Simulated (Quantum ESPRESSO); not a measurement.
# Monolayer H-WTe2: surface electronic structure, part 2 of 4

How far below the vacuum do the levels of monolayer H-WTe2 lie, and where along the normal do they sit? Spin–orbit coupling is left out of the bands unless a step names it.

Quantum ESPRESSO 7.5; DFT, PBEsol, plane waves, ultrasoft GBRV pseudopotentials, scalar-relativistic.

So far, gap on the k-mesh (eV): step 2 (the crystal that the slab is cut from) 0.972.

## Step 3: Relaxing the atoms

System of this step: Te2W. The cell holds 3 atoms: 2 Te and 1 W. Cell: a = 3.561 Å, b = 3.561 Å, c = 18.586 Å, α = 90.0°, β = 90.0°, γ = 120.0°. It derives from Te2W. How the cell was made: sheets cut from a layered crystal; 1 sheet. Regions: L1, 1 atom (1 Te); L2, 1 atom (1 W); L3, 1 atom (1 Te). Vacuum lies along c.

The cut or typed positions aren't at rest, and spectra shift with geometry, so the relaxation comes first. A dispersion term is on.

File relax.in:

```
&control
  calculation = 'relax'
  prefix = 'pes'
  outdir = './tmp'
  pseudo_dir = './pp'
  tprnfor = .true.
  nstep = 45
  forc_conv_thr = 0.00117
/
&system
  ibrav = 0
  nat = 3
  ntyp = 2
  ecutwfc = 40.0
  ecutrho = 200.0
  occupations = 'smearing'
  nbnd = 21
  smearing = 'fd'
  degauss = 0.00147
  vdw_corr = 'dft-d3'
  dftd3_version = 4
/
&electrons
  conv_thr = 1.8e-08
  mixing_beta = 0.3
  electron_maxstep = 120
  mixing_mode = 'local-TF'
/
&ions
/
ATOMIC_SPECIES
Te 127.6000 te_pbesol_v1.uspp.F.UPF
W 183.8400 w_pbesol_v1.2.uspp.F.UPF
CELL_PARAMETERS angstrom
 3.560991451 0.000000000 0.000000000
 -1.780495725 3.083909059 0.000000000
 0.000000000 0.000000000 18.585591103
ATOMIC_POSITIONS crystal
Te 0.333333333 0.666666667 0.596461584
W 0.666666667 0.333333333 0.500096536
Te 0.333333333 0.666666667 0.403538416
K_POINTS automatic
6 6 1 0 0 0
```

The run is started by

```sh
OMP_NUM_THREADS=1 mpirun -n 4 pw.x -nk 4 -in relax.in > relax.out
```

The log of the run:

```text
[banner, memory and clock lines left out]
Program PWSCF v.7.5 starts

          URL

     Message from routine setup:
     using ibrav=0 with symmetry is DISCOURAGED, use correct ibrav instead

     G-vector sticks info

     bravais-lattice index     =            0
     lattice parameter (alat)  =       6.7293  a.u.
     unit-cell volume          =    1377.3537 (a.u.)^3
     number of atoms/cell      =            3
     number of atomic types    =            2
     number of electrons       =        26.00
     number of Kohn-Sham states=           21
     kinetic-energy cutoff     =      40.0000  Ry
     charge density cutoff     =     200.0000  Ry
     scf convergence threshold =      1.8E-08
     mixing beta               =       0.3000
     number of iterations used =            8  local-TF  mixing
     energy convergence thresh.=      1.0E-04
     force convergence thresh. =      1.2E-03
     Exchange-correlation= SLA  PW   PSX  PSC
                           (   1   4  10   8   0   0   0)
     nstep                     =           45

     celldm(1)=   6.729299  celldm(2)=   0.000000  celldm(3)=   0.000000
     celldm(4)=   0.000000  celldm(5)=   0.000000  celldm(6)=   0.000000

     crystal axes: (cart. coord. in units of alat)
               a(1) = (   1.000000   0.000000   0.000000 )
               a(2) = (  -0.500000   0.866025   0.000000 )
               a(3) = (   0.000000   0.000000   5.219218 )

     reciprocal axes: (cart. coord. in units 2 pi/alat)
               b(1) = (  1.000000  0.577350 -0.000000 )
               b(2) = (  0.000000  1.154701  0.000000 )
               b(3) = (  0.000000 -0.000000  0.191600 )

     PseudoPot. # 1 for Te read from file:
     ./pp/te_pbesol_v1.uspp.F.UPF
     Pseudo is Ultrasoft + core correction, Zval =  6.0
     Generated by new atomic code, or converted to UPF format
     Using radial grid of  891 points,  5 beta functions with:
                l(1) =   0
                l(2) =   0
                l(3) =   1
                l(4) =   1
                l(5) =   2
     Q(r) pseudized with  6 coefficients,  rinner =    1.800   1.800   1.800
                                                       1.800   1.800

     PseudoPot. # 2 for W  read from file:
     ./pp/w_pbesol_v1.2.uspp.F.UPF
     Pseudo is Ultrasoft + core correction, Zval = 14.0
     Generated by new atomic code, or converted to UPF format
     Using radial grid of  923 points,  8 beta functions with:
                l(1) =   0
                l(2) =   0
                l(3) =   0
                l(4) =   1
                l(5) =   1
                l(6) =   2
                l(7) =   2
                l(8) =   3
     Q(r) pseudized with  6 coefficients,  rinner =    1.350   1.350   1.350
                                                       1.350   1.350   1.350
                                                       1.350

     atomic species   valence    mass     pseudopotential
     Te                6.00   127.60000     Te( 1.00)
     W                14.00   183.84000     W ( 1.00)

      6 Sym. Ops. (no inversion) found

   Cartesian axes

     site n.     atom                  positions (alat units)
         1        Te     tau(   1) = (  -0.0000000   0.5773503   3.1130631  )
         2        W      tau(   2) = (   0.5000000   0.2886751   2.6101129  )
         3        Te     tau(   3) = (  -0.0000000   0.5773503   2.1061550  )

     DFT-D3 Dispersion Correction (3-body terms):
       Reference C6 values for interpolation:

         atom   Coordination number   C6
         Te         0.000           851.07
         Te         0.981           850.20
         Te         1.964           837.16
         W          0.000          1628.72
         W          1.929          1086.81
         W         10.915           796.19

       Values used:

         atom   Coordination number  R0_AB[au]  C6      C8
         Te         4.492            3.676    837.16  84978.05
         W          7.198            3.766    796.19 128250.55
         Te         4.490            3.676    837.16  84978.05

         Molecular C6 ( Ry / a.u.^6 ) =      7408.31

     number of k points=     7  Fermi-Dirac smearing, width (Ry)=  0.0015
                       cart. coord. in units 2pi/alat
        k(    1) = (   0.0000000   0.0000000   0.0000000), wk =   0.0555556
        k(    2) = (   0.0000000   0.1924501   0.0000000), wk =   0.3333333
        k(    3) = (   0.0000000   0.3849002   0.0000000), wk =   0.3333333
        k(    4) = (   0.0000000  -0.5773503   0.0000000), wk =   0.1666667
        k(    5) = (   0.1666667   0.2886751   0.0000000), wk =   0.3333333
        k(    6) = (   0.1666667   0.4811252   0.0000000), wk =   0.6666667
        k(    7) = (   0.3333333   0.5773503   0.0000000), wk =   0.1111111

     Dense  grid:    65787 G-vectors     FFT dimensions: (  32,  32, 160)

     Smooth grid:    47187 G-vectors     FFT dimensions: (  27,  27, 144)

     Initial potential from superposition of free atoms

     starting charge      25.8993, renormalised to      26.0000

     negative rho (up, down):  6.389E-02 0.000E+00
     Starting wfcs are   21 randomized atomic wfcs

     per-process dynamical memory:    59.0 Mb

     Self-consistent Calculation

     iteration #  1     ecut=    40.00 Ry     beta= 0.30
     Davidson diagonalization with overlap
     ethr =  1.00E-02,  avg # of iterations =  6.7

     Threshold (ethr) on eigenvalues was too large:
     Diagonalizing with lowered threshold

     Davidson diagonalization with overlap
     ethr =  5.37E-04,  avg # of iterations =  3.7

     negative rho (up, down):  6.410E-02 0.000E+00

     total energy              =    -212.00687643 Ry
     estimated scf accuracy    <       0.14474892 Ry

     iteration #  2     ecut=    40.00 Ry     beta= 0.30
     Davidson diagonalization with overlap
     ethr =  5.57E-04,  avg # of iterations =  1.0

     negative rho (up, down):  6.568E-02 0.000E+00

     total energy              =    -211.98067959 Ry
     estimated scf accuracy    <       0.09042171 Ry

     iteration #  3     ecut=    40.00 Ry     beta= 0.30
     Davidson diagonalization with overlap
     ethr =  3.48E-04,  avg # of iterations =  2.6

     negative rho (up, down):  6.580E-02 0.000E+00

     total energy              =    -211.98786701 Ry
     estimated scf accuracy    <       0.00699414 Ry

     iteration #  4     ecut=    40.00 Ry     beta= 0.30
     Davidson diagonalization with overlap
     ethr =  2.69E-05,  avg # of iterations =  6.0

     negative rho (up, down):  6.649E-02 0.000E+00

[...]
4.5179   6.0011   6.4989   6.9078   7.1432

          k = 0.1667 0.4811 0.0000 (  5884 PWs)   bands (ev):

[...]
4.6554   4.9001   7.2965   7.4849   7.7101

          k = 0.3333 0.5774 0.0000 (  5907 PWs)   bands (ev):

[...]
5.0154   5.2535   5.6106   7.8778   8.9809

     the Fermi energy is     1.2756 ev

!    total energy              =    -211.98729973 Ry
[...]
smearing contrib. (-TS)   =      -0.00000000 Ry
     internal energy E=F+TS    =    -211.98729973 Ry

     The total energy is F=E-TS. E is the sum of the following terms:
     one-electron contribution =    -755.50230437 Ry
     hartree contribution      =     378.49538481 Ry
     xc contribution           =     -69.76286052 Ry
     ewald contribution        =     234.85608392 Ry
     DFT-D3 Dispersion         =      -0.07360357 Ry

     convergence has been achieved in   5 iterations

[...]
Forces acting on atoms (cartesian axes, Ry/au):

     atom    1 type  1   force =     0.00000000   -0.00000000   -0.00141806
     atom    2 type  2   force =     0.00000000    0.00000000   -0.00047831
     atom    3 type  1   force =     0.00000000    0.00000000    0.00189637

     Total force =     0.002416     Total SCF correction =     0.000087
     Energy error            =      1.2E-05 Ry
     Gradient error          =      1.9E-03 Ry/Bohr

     number of scf cycles    =   2
     number of bfgs steps    =   1

     energy             old  =    -211.9872874044 Ry
     energy             new  =    -211.9872997270 Ry

     CASE: energy            _new < energy            _old

     new trust radius        =       0.0035434586 bohr
     new conv_thr            =       0.0000000002 Ry

ATOMIC_POSITIONS (crystal)
Te               0.3333333330        0.6666666670        0.5963437944
W                0.6666666670        0.3333333330        0.5000217156
Te               0.3333333330        0.6666666670        0.4037310260

     XML data file
     NEW-OLD atomic charge density approx. for the potential

[...]
per-process dynamical memory:    99.7 Mb

     Self-consistent Calculation

     iteration #  1     ecut=    40.00 Ry     beta= 0.30
[...]
Threshold (ethr) on eigenvalues was too large:
     Diagonalizing with lowered threshold

     Davidson diagonalization with overlap
     ethr =  5.32E-09,  avg # of iterations =  4.0

[...]
total energy              =    -211.98730716 Ry
     estimated scf accuracy    <       0.00000161 Ry

     iteration #  2     ecut=    40.00 Ry     beta= 0.30
     Davidson diagonalization with overlap
     ethr =  6.17E-09,  avg # of iterations =  1.0

     negative rho (up, down):  6.662E-02 0.000E+00

     total energy              =    -211.98730700 Ry
     estimated scf accuracy    <       0.00000067 Ry

     iteration #  3     ecut=    40.00 Ry     beta= 0.30
     Davidson diagonalization with overlap
     ethr =  2.58E-09,  avg # of iterations =  1.9

     negative rho (up, down):  6.661E-02 0.000E+00

     total energy              =    -211.98730705 Ry
     estimated scf accuracy    <       0.00000008 Ry

     iteration #  4     ecut=    40.00 Ry     beta= 0.30
     Davidson diagonalization with overlap
     ethr =  3.11E-10,  avg # of iterations =  1.9

     negative rho (up, down):  6.661E-02 0.000E+00

     total energy              =    -211.98730705 Ry
     estimated scf accuracy    <       0.00000001 Ry

     iteration #  5     ecut=    40.00 Ry     beta= 0.30
     Davidson diagonalization with overlap
     ethr =  4.39E-11,  avg # of iterations =  2.0

     negative rho (up, down):  6.662E-02 0.000E+00

     total energy              =    -211.98730706 Ry
     estimated scf accuracy    <          2.9E-09 Ry

     iteration #  6     ecut=    40.00 Ry     beta= 0.30
     Davidson diagonalization with overlap
     ethr =  1.12E-11,  avg # of iterations =  2.0

     negative rho (up, down):  6.662E-02 0.000E+00

     total energy              =    -211.98730706 Ry
     estimated scf accuracy    <          1.3E-09 Ry

     iteration #  7     ecut=    40.00 Ry     beta= 0.30
     Davidson diagonalization with overlap
     ethr =  4.87E-12,  avg # of iterations =  1.6

     negative rho (up, down):  6.661E-02 0.000E+00

     total energy              =    -211.98730706 Ry
     estimated scf accuracy    <          2.9E-10 Ry

     iteration #  8     ecut=    40.00 Ry     beta= 0.30
     Davidson diagonalization with overlap
     ethr =  1.12E-12,  avg # of iterations =  2.0

     negative rho (up, down):  6.661E-02 0.000E+00

     End of self-consistent calculation

          k = 0.0000 0.0000 0.0000 (  5891 PWs)   bands (ev):

[...]
4.0735   4.6502   5.1860   5.5332   6.4801

          k = 0.0000 0.1925 0.0000 (  5874 PWs)   bands (ev):

[...]
4.2007   5.1808   5.6401   6.1196   7.4290

          k = 0.0000 0.3849 0.0000 (  5880 PWs)   bands (ev):

[...]
4.6299   5.3910   6.3164   6.5955   7.2025

          k = 0.0000-0.5774 0.0000 (  5910 PWs)   bands (ev):

   -73.2193 -37.4776 -37.4041 -37.4033 -10.2633  -9.8606  -5.2315  -4.0202
    -2.9074  -1.7742  -1.0006  -0.2231   0.1433   2.4621   2.7654   3.5815
     4.1514   4.7243   6.3424   7.0847   7.6117

          k = 0.1667 0.2887 0.0000 (  5883 PWs)   bands (ev):

   -73.2204 -37.4369 -37.4105 -37.3997 -11.2546 -10.4273  -3.7470  -3.2686
    -2.4812  -1.9485  -1.0437  -0.2927   0.1065   2.1409   2.7057   2.8948
     4.5216   6.0023   6.4993   6.9119   7.1434

          k = 0.1667 0.4811 0.0000 (  5884 PWs)   bands (ev):

   -73.2193 -37.4654 -37.4160 -37.4032 -10.3097  -9.8668  -4.6634  -3.7692
    -2.8698  -2.1912  -1.7504  -0.8676   0.3311   2.3993   2.6796   3.3083
     4.6587   4.9022   7.2986   7.4862   7.7114

          k = 0.3333 0.5774 0.0000 (  5907 PWs)   bands (ev):

   -73.2189 -37.4543 -37.4425 -37.4010  -9.9342  -9.6388  -4.3149  -4.0425
    -3.3803  -2.4900  -2.4540  -1.0916   0.7590   1.7582   2.8339   3.5950
     5.0210   5.2566   5.6092   7.8803   8.9827

     the Fermi energy is     1.2771 ev

!    total energy              =    -211.98730706 Ry
     estimated scf accuracy    <          4.5E-11 Ry
     smearing contrib. (-TS)   =      -0.00000000 Ry
     internal energy E=F+TS    =    -211.98730706 Ry

     The total energy is F=E-TS. E is the sum of the following terms:
     one-electron contribution =    -755.82455478 Ry
     hartree contribution      =     378.65568495 Ry
     xc contribution           =     -69.76538395 Ry
     ewald contribution        =     235.02057078 Ry
     DFT-D3 Dispersion         =      -0.07362406 Ry

     convergence has been achieved in   8 iterations

     negative rho (up, down):  6.661E-02 0.000E+00

     Forces acting on atoms (cartesian axes, Ry/au):

     atom    1 type  1   force =     0.00000000    0.00000000   -0.00083704
     atom    2 type  2   force =     0.00000000   -0.00000000    0.00026898
     atom    3 type  1   force =     0.00000000    0.00000000    0.00056806

     Total force =     0.001047     Total SCF correction =     0.000013
     Energy error            =      7.3E-06 Ry
     Gradient error          =      8.4E-04 Ry/Bohr

     bfgs converged in   3 scf cycles and   2 bfgs steps
     (criteria: energy <  1.0E-04 Ry, force <  1.2E-03 Ry/Bohr)

     End of BFGS Geometry Optimization

     Final energy             =    -211.9873070597 Ry

     File ./tmp/pes.bfgs deleted, as requested
Begin final coordinates

ATOMIC_POSITIONS (crystal)
Te               0.3333333330        0.6666666670        0.5963437944
W                0.6666666670        0.3333333330        0.5000217156
Te               0.3333333330        0.6666666670        0.4037310260
End final coordinates

     XML data file, charge density, pseudopotentials, collected wavefunctions

                                        0.00s GPU  (     231 calls)
```

Run time: 27 s. Hardware: 4 MPI ranks of Arm Neoverse V2, shared host.

Hardly anything moved in the relaxation; the energy changed by under 0.2 meV an atom.

This step gave:

```yaml
free_energy: -2884.2342 eV
fermi_energy: 1.277 eV
gap_on_the_k_mesh: 0.9992 eV
```

(Part 2 of 4 ends here.)

[Logs are printed without paths, hosts, clocks, repeated set-up lines and the standing remarks that a program may print on its own settings, such as how far it seeks lower states.]

[Hosts, paths, dates, database ids (printed as entryN), source tags and the programs' standing remarks are cut or masked in the printed files.]

[Maps of the electrostatic potential energy from the unnamed code leave out the sawtooth potential of an applied field or a dipole correction, so their vacuum need not be flat; work functions include it.]
